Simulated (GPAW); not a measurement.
Planning a run of GPAW 26.7.0 on BiOBr (P4/nmm). The input:

```python
import json
import numpy as np
from gpaw.mpi import world
from ase import Atoms
from gpaw import GPAW, PW, FermiDirac

atoms = Atoms(['Bi', 'Bi', 'Br', 'Br', 'O', 'O'],
    cell=[[3.9160000000, 0.0000000000, 0.0000000000],
      [0.0000000000, 3.9160000000, 0.0000000000],
      [0.0000000000, 0.0000000000, 8.0770000000]],
    scaled_positions=[[0.0000000000, 0.5000000000, 0.1540000000],
      [0.5000000000, 0.0000000000, 0.8460000000],
      [0.0000000000, 0.5000000000, 0.6530000000],
      [0.5000000000, 0.0000000000, 0.3470000000],
      [0.0000000000, 0.0000000000, 0.0000000000],
      [0.5000000000, 0.5000000000, 0.0000000000]],
    pbc=(True, True, True))
calc = GPAW(mode=PW(600),
    xc='LDA',
    kpts={'size': (6, 6, 4), 'gamma': True},
    occupations=FermiDirac(0.001),
    nbands=-9,
    convergence={'density': 1e-6, 'bands': -3},
    maxiter=100,
    txt='gs.txt')
atoms.calc = calc
res = {'energy': atoms.get_potential_energy()}
kpts = calc.get_ibz_k_points()
res['kpts'] = kpts
res['eigenvalues'] = [calc.get_eigenvalues(kpt=k) for k in range(len(kpts))]
res['n_electrons'] = calc.get_number_of_electrons()
calc.write('gs.gpw')

if world.rank == 0:
    with open('result.json', 'w') as f:
        json.dump(res, f, default=lambda x: x.tolist())
```

The database entry behind the starting cell differs from later determinations by our own check (0.1 to 0.3 % short, probably kX units), so it need not match the best structure at ambient conditions.

```sh
mpirun -n 4 gpaw python run.py
```

How long will it take on 4 MPI ranks of Intel Xeon 6975P-C (Granite Rapids), shared host, and how much memory?

It took 16 s; on shared hardware allow 8.2 s to 33 s. Peak host memory was 0.93 GiB.

[Paths, hosts, dates, memory and timing lines, banners, echoed tables and standing remarks are left out of the program output.]

[Logs are printed without paths, hosts, clocks, repeated set-up lines and the standing remarks that a program may print on its own settings, such as how far it seeks lower states.]

[Runs of the session that timed out or met a known fault of the program may be left out.]

[Hosts, paths, dates, database ids (printed as entryN), source tags and the programs' standing remarks are cut or masked in the printed files.]
